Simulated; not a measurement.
## VSe2 (model structure) sheet: optical absorption

Wanted: the polarisability per area and the absorbance of a VSe2 (model structure) sheet. The cell was made here by substitution or stacking, whether or not such a phase is known.

Method: DFT, PBE, plane-wave PAW, default files, scalar-relativistic, independent-particle optical response without local fields.

## (1) Set-up

The cell holds 3 atoms: 2 Se and 1 V. Cell: a = 3.342 Å, b = 3.342 Å, c = 30.212 Å, α = 90.0°, β = 90.0°, γ = 60.0°. All Ta replaced by V in a single layer of TaSe2. Vacuum lies along c. The height across the vacuum is the one that the program set for its solve, not the one typed.

## (2) Relaxation

Spectra hang on bond lengths, so the cell is first brought to its minimum.

This step: DFT, PBE, plane-wave PAW, default files, scalar-relativistic, relaxation.

Contents of input.yaml:

```yaml
crystal:
  lattice:
    - [3.3422504, 0.0, 0.0]
    - [1.6711252, 2.89447376, 0.0]
    - [0.0, 0.0, 19.3302756]
  atoms:
    - { symbol: Se, position: [0.0, 0.0, 0.58292689] }
    - { symbol: Se, position: [0.0, 0.0, 0.41707311] }
    - { symbol: V, position: [0.33333333, 0.33333333, 0.49992593], spin: 2.0 }
  periodic: [true, true, false]
magnetization:
  spin_polarized: true
kpoints:
  mp_grid: { grid: [9, 9, 1] }
scf:
  occupations: { method: fermi_dirac, width: 0.05 }
hamiltonian:
  xc: pbe
  pseudopotentials: { kind: paw }
output:
  forces: true
  stress: true
relax:
  f_tol: 0.02
  max_steps: 50
  cell: {}
```

Started as:

```sh
> dft run input.yaml --threads 4 --pin off --max-ram 8192MiB --backend cpu --events-out ev --progress --plain --runs-dir out
```

Numbers of over 12 decimals in the logs are rounded to 6 here.

Log:

```text
Warning: crystal.periodic: the lattice vector that does not repeat stood 0.000° off the slab's normal, 19.330 Å along it as the deck builds it. The run solves the slab on a vector along the normal, 30.212 Å long, with every atom where it was (on the deck's vector they left 16.12 Å outside them, and the widest stretch free of ions among them is 1.60 Å). A fractional position that the run reports is one of the run's ce [...]
crystal.periodic: the lattice vector that does not repeat stood 0.000° off the slab's normal, 19.330 Å along it as the deck builds it. The run solves the slab on a vector along the normal, 30.212 Å long, with every atom where it was (on the deck's vector they left 16.12 Å outside them, and the widest stretch free of ions among them is 1.60 Å). A fractional position that the run reports is one of the run's cell, which [...]
Engine: dft, x86_64-unknown-linux-gnu
Pseudopotentials: kind: paw
Pseudopotential: Se, paw, valence charge 16, recommended cutoff 420 eV (normal), Se.paw
Pseudopotential: V, paw, valence charge 13, recommended cutoff 420 eV (normal), V.paw
Functional definition: PBE
  parameter kappa = 0.804
  parameter beta = 0.066725
  exchange = pbe_x(kappa = kappa, mu = beta*pi^2/3)
  correlation = pbe_c(beta = beta)
Crystal: 3 atoms, lattice volume = 292.273 Å³
Basis set: ecut = 420 eV, 5789 PW (Γ), exchange–correlation on 48×48×432 points (8 copies of the dense FFT grid, shifted against one another)
Bands: 29, of which v1, the nominal top of the filled ones, is band 23 counted from 1 (22 counted from 0)
Symmetry: 6 space group operations
Space group: P3m1 (ITA 156), of the structure as read, at distance tolerance 6.6e-5 Å
Magnetic group: BNS 156.49 (UNI 1279), of the structure as read, at distance tolerance 6.6e-5 Å
k-points: 12 of 81 (time reversal used)
Non-local potential: Se, projectors of the file, l = 0: 2, l = 1: 2, l = 2: 3, l = 3: 1
Non-local potential: V, projectors of the file, l = 0: 3, l = 1: 2, l = 2: 3, l = 3: 1
PAW form: soft (Blöchl's): semilocal exchange-correlation on the pseudo side does not see the compensation charge
PAW one-centre angular grid: Se, 590 points (default); XC on 64 Gauss nodes
PAW one-centre angular grid: V, 590 points (default); XC on 64 Gauss nodes
Initial density: superposition of atomic densities (neutral atoms: chi_scale 0, normalization atom)
Starting moments: Σ|m| = 2 μB on 1 of 3 sites
Initial wavefunctions: pseudopotential atomic-orbital guess
Functional: x = pbe(κ = 0.804, μ = 0.219515), c = pbe(β = 0.066725)
SCF iter   1: F=—  HF=-13852.881856 eV  |F-HF|=—  |Δ(HF+E_count)|=         —  Δρ=1.88e-2 (↑1.88e-2 ↓1.02e-2)  dr2=1.50e0  dr2_m=3.22e-1  M=1.000 μB ∫|m|=1.805 μB  β_m=0.30  ethr=3.10e-3  ⟨swp⟩=14.5  Hψ=4498  notcnv=0
Mixer restart at iter 1: flushing history
preconditioner: auto → Resta (q_TF=auto, 1.997 Å⁻¹)  ε∞=2.0  [insulator: Δε(μ)=0.500 eV  Ē_g=8.821 eV  σ=0.050 eV  W_gap=0.98  n_scr=18 (ndim 8)  ℏωp=9.0 eV  f_vac=0.763  D(μ)=0.01/eV (n_scr^D=0)  ε∞_Penn≈2.0  vacuum switching on, ρ_ref=5.6e-3 e/Å³]
spin=Collinear: Resta preconditioning applied to the charge; magnetization (m = ρ↑ − ρ↓) channel mixes plain (no charge-response kernel on spin).
SCF iter   2: F=—  HF=-13852.354574 eV  |F-HF|=—  |Δ(HF+E_count)|=   5.27e-1  Δρ=8.97e-3 (↑7.82e-3 ↓8.97e-3)  dr2=4.30e-1  dr2_m=1.30e-1  M=1.000 μB ∫|m|=1.815 μB  β_m=0.40  ethr=3.10e-3  ⟨swp⟩=3.0  Hψ=1355  notcnv=0  defer=30
SCF iter   3: F=—  HF=-13852.543687 eV  |F-HF|=—  |Δ(HF+E_count)|=   1.89e-1  Δρ=5.33e-3 (↑5.18e-3 ↓5.33e-3)  dr2=6.56e-2  dr2_m=5.74e-2  M=1.000 μB ∫|m|=1.729 μB  β_m=0.54  ethr=9.54e-4  ⟨swp⟩=3.4  Hψ=1266  notcnv=0  defer=30
SCF iter   4: F=—  HF=-13852.701736 eV  |F-HF|=—  |Δ(HF+E_count)|=         —  Δρ=4.67e-3 (↑3.14e-3 ↓4.67e-3)  dr2=1.93e-2  dr2_m=4.01e-2  M=0.988 μB ∫|m|=1.408 μB  β_m=0.54  ethr=1.46e-4  ⟨swp⟩=3.2  Hψ=1340  notcnv=0  defer=31
SCF iter   5: F=—  HF=-13852.702828 eV  |F-HF|=—  |Δ(HF+E_count)|=   1.09e-3  Δρ=1.78e-3 (↑1.78e-3 ↓1.43e-3)  dr2=1.33e-3  dr2_m=6.58e-3  M=0.990 μB ∫|m|=1.371 μB  β_m=0.72  ethr=4.29e-5  ⟨swp⟩=3.0  Hψ=1288  notcnv=0  defer=31
SCF iter   6: F=—  HF=-13852.704571 eV  |F-HF|=—  |Δ(HF+E_count)|=   1.74e-3  Δρ=5.61e-4 (↑5.61e-4 ↓4.44e-4)  dr2=1.68e-3  dr2_m=6.24e-4  M=0.989 μB ∫|m|=1.334 μB  β_m=0.72  ethr=2.95e-6  ⟨swp⟩=3.0  Hψ=1567  notcnv=0  defer=31
SCF iter   7: F=—  HF=-13852.704624 eV  |F-HF|=—  |Δ(HF+E_count)|=   5.36e-5  Δρ=3.08e-4 (↑3.08e-4 ↓2.33e-4)  dr2=9.00e-4  dr2_m=1.72e-4  M=0.989 μB ∫|m|=1.326 μB  β_m=0.67  ethr=2.95e-6  ⟨swp⟩=2.8  Hψ=948  notcnv=0  defer=32
SCF iter   8: F=—  HF=-13852.704631 eV  |F-HF|=—  |Δ(HF+E_count)|=   6.52e-6  Δρ=3.64e-5 (↑3.64e-5 ↓3.02e-5)  dr2=1.74e-5  dr2_m=8.33e-7  M=0.989 μB ∫|m|=1.316 μB  β_m=0.80  ethr=2.00e-6  ⟨swp⟩=2.6  Hψ=916  notcnv=0  defer=31
SCF iter   9: F=—  HF=-13852.704633 eV  |F-HF|=—  |Δ(HF+E_count)|=   1.92e-6  Δρ=2.16e-5 (↑1.11e-5 ↓2.16e-5)  dr2=1.78e-6  dr2_m=6.25e-7  M=0.988 μB ∫|m|=1.316 μB  β_m=0.72  ethr=3.88e-8  ⟨swp⟩=3.7  Hψ=1386  notcnv=0  defer=31
SCF iter  10: F=—  HF=-13852.704633 eV  |F-HF|=—  |Δ(HF+E_count)|=   6.54e-8  Δρ=9.54e-6 (↑3.20e-6 ↓9.54e-6)  dr2=3.32e-7  dr2_m=9.74e-8  M=0.988 μB ∫|m|=1.315 μB  β_m=0.85  ethr=3.95e-9  ⟨swp⟩=2.9  Hψ=1320  notcnv=0  defer=31
SCF iter  11: F=—  HF=-13852.704633 eV  |F-HF|=—  |Δ(HF+E_count)|=   1.03e-7  Δρ=2.48e-6 (↑1.19e-6 ↓2.48e-6)  dr2=1.59e-8  dr2_m=7.01e-9  M=0.988 μB ∫|m|=1.315 μB  β_m=0.90  ethr=7.37e-10  ⟨swp⟩=2.8  Hψ=1017  notcnv=0  defer=31
SCF iter  12: F=-13852.704633 eV  HF=-13852.704633 eV  |F-HF|=1.92e-8  |Δ(HF+E_count)|=   1.20e-8  Δρ=1.50e-6 (↑1.50e-6 ↓9.22e-7)  dr2=2.13e-8  dr2_m=2.62e-10  M=0.988 μB ∫|m|=1.315 μB  ethr=3.52e-11  ⟨swp⟩=3.5  Hψ=2698  notcnv=0
SCF 1 converged in 12 iterations: F = -13852.704633 eV  dr2 = 2.13e-8
  greatest PAW one-centre occupation: 1.000 electrons in one spin orbital (limit 2), on the Se atom at site 1 (counted from 0), in its partial waves of l = 2
relax step   1: F+E_penalty+E_count = -13852.70463303 eV  Δ(F+E_penalty+E_count) = +0.000e0 eV  max|allowed force component| = 8.855e-2 eV/Å  Δτ_max = 0.0000 Å  P = -0.196 N/m  Ω = 292.273 Å³  fix = [c, alpha, beta]  reactions: c -0.000 N/m  (12 SCF iters, dr2 threshold 1.00e-7 eV, accepted)
Crystal: 3 atoms, lattice volume = 292.454 Å³
Initial density: handed on by an earlier stage of this run
Starting moments: Σ|m| = 2 μB on 1 of 3 sites; this step starts from the density that it was given
Initial wavefunctions: those handed on with the density
[...]
preconditioner: auto → Resta (q_TF=auto, 1.998 Å⁻¹)  ε∞=2.2  [insulator: Δε(μ)=0.235 eV  Ē_g=8.213 eV  σ=0.050 eV  W_gap=0.81  n_scr=18 (ndim 8)  ℏωp=9.0 eV  f_vac=0.770  D(μ)=0.23/eV (n_scr^D=2)  ε∞_Penn≈2.2  vacuum switching on, ρ_ref=4.9e-3 e/Å³]
spin=Collinear: Resta preconditioning applied to the charge; magnetization (m = ρ↑ − ρ↓) channel mixes plain (no charge-response kernel on spin).
SCF iter   2: F=—  HF=-13852.705116 eV  |F-HF|=—  |Δ(HF+E_count)|=   3.06e-5  Δρ=2.83e-5 (↑2.83e-5 ↓2.60e-5)  dr2=7.96e-6  dr2_m=3.90e-7  M=0.988 μB ∫|m|=1.307 μB  β_m=0.51  ethr=7.66e-8  ⟨swp⟩=3.6  Hψ=1364  notcnv=0
SCF iter   3: F=—  HF=-13852.705123 eV  |F-HF|=—  |Δ(HF+E_count)|=   7.66e-6  Δρ=1.53e-5 (↑1.53e-5 ↓1.35e-5)  dr2=1.95e-6  dr2_m=1.23e-7  M=0.988 μB ∫|m|=1.307 μB  β_m=0.66  ethr=1.77e-8  ⟨swp⟩=3.1  Hψ=1001  notcnv=0
SCF iter   4: F=—  HF=-13852.705127 eV  |F-HF|=—  |Δ(HF+E_count)|=   3.81e-6  Δρ=8.77e-6 (↑8.77e-6 ↓7.53e-6)  dr2=4.41e-6  dr2_m=2.15e-8  M=0.988 μB ∫|m|=1.307 μB  β_m=0.53  ethr=4.33e-9  ⟨swp⟩=3.0  Hψ=1068  notcnv=0
SCF iter   5: F=—  HF=-13852.705128 eV  |F-HF|=—  |Δ(HF+E_count)|=   7.77e-7  Δρ=3.84e-6 (↑3.84e-6 ↓2.51e-6)  dr2=2.59e-7  dr2_m=2.78e-9  M=0.987 μB ∫|m|=1.307 μB  β_m=0.70  ethr=4.33e-9  ⟨swp⟩=3.0  Hψ=950  notcnv=0
SCF iter   6: F=—  HF=-13852.705128 eV  |F-HF|=—  |Δ(HF+E_count)|=   3.46e-7  Δρ=1.57e-6 (↑1.57e-6 ↓9.12e-7)  dr2=1.33e-8  dr2_m=1.40e-9  M=0.987 μB ∫|m|=1.307 μB  β_m=0.68  ethr=5.76e-10  ⟨swp⟩=3.0  Hψ=1466  notcnv=0
SCF iter   7: F=-13852.705128 eV  HF=-13852.705128 eV  |F-HF|=3.19e-8  |Δ(HF+E_count)|=   6.81e-9  Δρ=1.32e-6 (↑1.32e-6 ↓1.24e-6)  dr2=3.56e-8  dr2_m=2.55e-11  M=0.987 μB ∫|m|=1.307 μB  ethr=2.96e-11  ⟨swp⟩=2.7  Hψ=2575  notcnv=0
SCF 3 converged in 7 iterations: F = -13852.705128 eV  dr2 = 3.56e-8
relax step   3: F+E_penalty+E_count = -13852.70512818 eV  Δ(F+E_penalty+E_count) = -3.207e-4 eV  max|allowed force component| = 3.312e-3 eV/Å  Δτ_max = 0.0049 Å  P = -0.032 N/m  Ω = 291.976 Å³  energy of the carried Pulay correction = +9.689e-6 eV  fix = [c, alpha, beta]  reactions: c -0.000 N/m  (7 SCF iters, dr2 threshold 2.04e-7 eV, accepted)
Initial wavefunctions: pseudopotential atomic-orbital guess (no wavefunctions were taken with the density)
iter 1 solved again at ethr=1.21e-7 eV; its pass at ethr=3.10e-3 eV (dr2=5.45e-5 eV) is discarded
SCF iter   1: F=—  HF=-13852.705122 eV  |F-HF|=—  |Δ(HF+E_count)|=         —  Δρ=6.10e-7 (↑6.10e-7 ↓5.48e-7)  dr2=1.94e-9  dr2_m=1.29e-10  M=0.987 μB ∫|m|=1.307 μB  β_m=0.65  ethr=1.21e-7  ⟨swp⟩=6.4  Hψ=7145  notcnv=0
eigensolver tolerance schedule: the retry pair's looser diagonalisation over-reported the residual by 28096.14 of it (diagonalisation noise at an unbounded share of the residual, at the tolerance the schedule requests for it); recorded, not acted on — ethr = c·dr2/N_el stays at c = 1.0e-1
preconditioner: auto → Resta (q_TF=auto, 1.998 Å⁻¹)  ε∞=2.2  [insulator: Δε(μ)=0.233 eV  Ē_g=8.213 eV  σ=0.050 eV  W_gap=0.81  n_scr=18 (ndim 8)  ℏωp=9.0 eV  f_vac=0.769  D(μ)=0.23/eV (n_scr^D=2)  ε∞_Penn≈2.2  vacuum switching on, ρ_ref=4.9e-3 e/Å³]
spin=Collinear: Resta preconditioning applied to the charge; magnetization (m = ρ↑ − ρ↓) channel mixes plain (no charge-response kernel on spin).
SCF iter   2: F=—  HF=-13852.705118 eV  |F-HF|=—  |Δ(HF+E_count)|=   3.62e-6  Δρ=6.28e-7 (↑6.21e-7 ↓6.28e-7)  dr2=4.11e-9  dr2_m=1.19e-11  M=0.987 μB ∫|m|=1.307 μB  β_m=0.30  ethr=4.31e-12  ⟨swp⟩=5.9  Hψ=2371  notcnv=0
SCF iter   3: F=—  HF=-13852.705118 eV  |F-HF|=—  |Δ(HF+E_count)|=  7.28e-10  Δρ=4.25e-7 (↑2.79e-7 ↓4.25e-7)  dr2=1.23e-9  dr2_m=3.06e-11  M=0.987 μB ∫|m|=1.307 μB  β_m=0.65  ethr=4.31e-12  ⟨swp⟩=2.2  Hψ=992  notcnv=0
SCF iter   4: F=—  HF=-13852.705118 eV  |F-HF|=—  |Δ(HF+E_count)|=  7.68e-10  Δρ=3.36e-7 (↑3.36e-7 ↓2.37e-7)  dr2=1.32e-9  dr2_m=1.84e-11  M=0.987 μB ∫|m|=1.307 μB  β_m=0.65  ethr=2.74e-12  ⟨swp⟩=3.0  Hψ=1476  notcnv=0
SCF iter   5: F=—  HF=-13852.705118 eV  |F-HF|=—  |Δ(HF+E_count)|=  1.06e-10  Δρ=1.94e-7 (↑1.94e-7 ↓1.62e-7)  dr2=4.96e-10  dr2_m=4.59e-12  M=0.987 μB ∫|m|=1.307 μB  β_m=0.57  ethr=2.74e-12  ⟨swp⟩=2.6  Hψ=969  notcnv=0
SCF iter   6: F=—  HF=-13852.705118 eV  |F-HF|=—  |Δ(HF+E_count)|=  6.55e-11  Δρ=7.40e-8 (↑7.27e-8 ↓7.40e-8)  dr2=4.15e-11  dr2_m=6.60e-13  M=0.987 μB ∫|m|=1.307 μB  β_m=0.72  ethr=1.10e-12  ⟨swp⟩=2.8  Hψ=943  notcnv=0
SCF iter   7: F=—  HF=-13852.705118 eV  |F-HF|=—  |Δ(HF+E_count)|=  4.73e-11  Δρ=1.35e-8 (↑1.18e-8 ↓1.35e-8)  dr2=2.67e-12  dr2_m=6.33e-14  M=0.987 μB ∫|m|=1.307 μB  β_m=0.72  ethr=1.00e-12  ⟨swp⟩=1.9  Hψ=805  notcnv=0
SCF iter   8: F=-13852.705118 eV  HF=-13852.705118 eV  |F-HF|=3.27e-11  |Δ(HF+E_count)|=  1.46e-11  Δρ=1.59e-8 (↑1.59e-8 ↓1.12e-8)  dr2=5.78e-12  dr2_m=4.59e-14  M=0.987 μB ∫|m|=1.307 μB  ethr=1.00e-12  ⟨swp⟩=6.4  Hψ=3306  notcnv=0
SCF 4 converged in 8 iterations: F = -13852.705118 eV  dr2 = 5.78e-12
relax step   4: F+E_penalty+E_count = -13852.70511798 eV  Δ(F+E_penalty+E_count) = +1.020e-5 eV  max|allowed force component| = 3.315e-3 eV/Å  Δτ_max = 0.0000 Å  P = -0.032 N/m  Ω = 291.976 Å³  fix = [c, alpha, beta]  reactions: c -0.000 N/m  stress off target by 3.20e-2 N/m on what of the cell is left free  SCF on the basis re-selected at this cell (its energy is not comparable with the rows above)  (8 SCF iters)
basis re-selected at this cell: Δ(F+E_penalty+E_count) = +1.020e-5 eV, ΔP = -0.000 N/m vs the last step (what re-selecting the basis moved, of the pressure what is left beyond the Pulay correction that the steps carried, after the strain that the cell walked since its last selection, with what the two solves' SCF thresholds leave and, on support functions, any second-order correction that the steps lacked; it is no m [...]
SCF converged after 8 iterations
Magnetization: 0.9875 μB (22.9937 up, 22.0063 down)
Absolute magnetization: 1.3001 μB (∫|ρ↑−ρ↓|, with the PAW one-centre terms)
Spin contamination: 0.0322 ħ² per cell (⟨S²⟩ above its minimum at these occupations)
Per-site moments (μB) at R_I (Å): [(-0.055161, 1.033200), (-0.055050, 1.033093), (0.916076, 1.033093)]
Free energy (F): -13852.705118 eV
Harris-Foulkes:  -13852.705118 eV  (|F-HF|=3.27e-11)
Internal energy: -13852.702560 eV  (E = F + TS)
E sigma→0 (E₀):  -13852.703839 eV
Entropy (-TS):   -0.002558 eV (-0.853 meV/atom)
Fermi energy:    -5.446096 eV
--- Per-component energies (eV) ---
  E_band       = -1629.258980
  E_kinetic    = 572.791339
  E_local      = -117743.861126  (includes V_loc(G=0)·N_el)
  E_nonlocal   = -1236.690025
  E_hartree    = 58450.111606
  E_xc         = -338.916454
  E_vxc        = -361.732124  (∫ρ·V_xc dr)
  E_paw        = -4935.436726  (= ΣΔE_a)
  E_vpaw       = 240.010301  (= ΣTr[D̂ρ^β])
  E_aug_tail   = -0.000902  (compensation charges beyond the density's cutoff)
  E_ewald      = 51379.299727
  E_smearing   = -0.002558  (= −TS)
  E_closure    = 0.000000  (closes the sum)
  Σ components = -13852.705118   (vs F -13852.705118, Δ=0.00e0)
--- Forces (eV/Å), atoms counted from 1 ---
  atom   1  Se     0.00000000     0.00000000    -0.00241152
  atom   2  Se    -0.00000000     0.00000000    -0.00090301
  atom   3  V      0.00000000    -0.00000000     0.00331452
  max |Σ_I F_I| component: 1.02e-8 eV/Å
--- 2D stress c σ (N/m, compression-positive) ---
       -0.031985      -0.000000      -0.000000
        0.000000      -0.031985       0.000000
       -0.000000       0.000000      -0.000000
  P = ½ c Tr σ = -0.0320 N/m
--- Relaxed structure (3 steps of the walk, 3 accepted, 1 SCFs on fresh bases) ---
  F+E_penalty+E_count = -13852.70511798 eV   max|allowed force component| = 3.315e-3 eV/Å   (the final SCF, on the basis selected at the relaxed cell)
  cell:  # Å, volume = 291.9761 Å³
    - [3.340555, 0, 0]
    - [1.670277, 2.893005, 0]
    - [0, 0, 30.211999]
  atoms:
    - { symbol: Se, position: [5.956044852174824e-18, 2.5699607242985253e-17, 0.372786] }
    - { symbol: Se, position: [6.348369399663451e-18, 2.5699607242985253e-17, 0.267008] }
    - { symbol: V, position: [0.333333, 0.333333, 0.319890] }
```

Run time: 14 s. Hardware: 4 threads of Intel Xeon Platinum 8559C (Emerald Rapids), shared host; peak memory 0.75 GiB; 48 s of CPU time.

With the open boundary the program solves in a cell lengthened to 30.2 Å along the normal; volumes below are of that cell.

The steps of the relaxation:

```
step  energy less that of the first step (eV)  largest force component (eV/Å)  volume (Å³)
   1                                   0.0000                          0.0885       292.27
   2                                  -0.0002                          0.0571       292.45
   3                                  -0.0005                          0.0033       291.98
  4*                                  -0.0005                          0.0033       291.98
```

Relaxation steps marked * repeat the geometry before them on a plane-wave basis chosen anew for their cell, so energy and pressure can jump there.

The run keeps the 6 symmetry operations that it works with, so distortions that break them were not tested.

```
cell as run  before  after  change
      a (Å)   3.342  3.341  -0.1 %
      b (Å)   3.342  3.341  -0.1 %
```

Final coordinates:

```
Se V
1.0
     3.34055    0.00000    0.00000
     1.67028    2.89301    0.00000
     0.00000    0.00000   30.21200
Se V
2 1
Direct
  0.00000 0.00000 0.37279
  0.00000 0.00000 0.26701
  0.33333 0.33333 0.31989
```

(Continued in part 2 of 2.)

[Logs are printed without paths, hosts, clocks, repeated set-up lines and the standing remarks that a program may print on its own settings, such as how far it seeks lower states.]

[Hosts, paths, dates, database ids (printed as entryN), source tags and the programs' standing remarks are cut or masked in the printed files.]
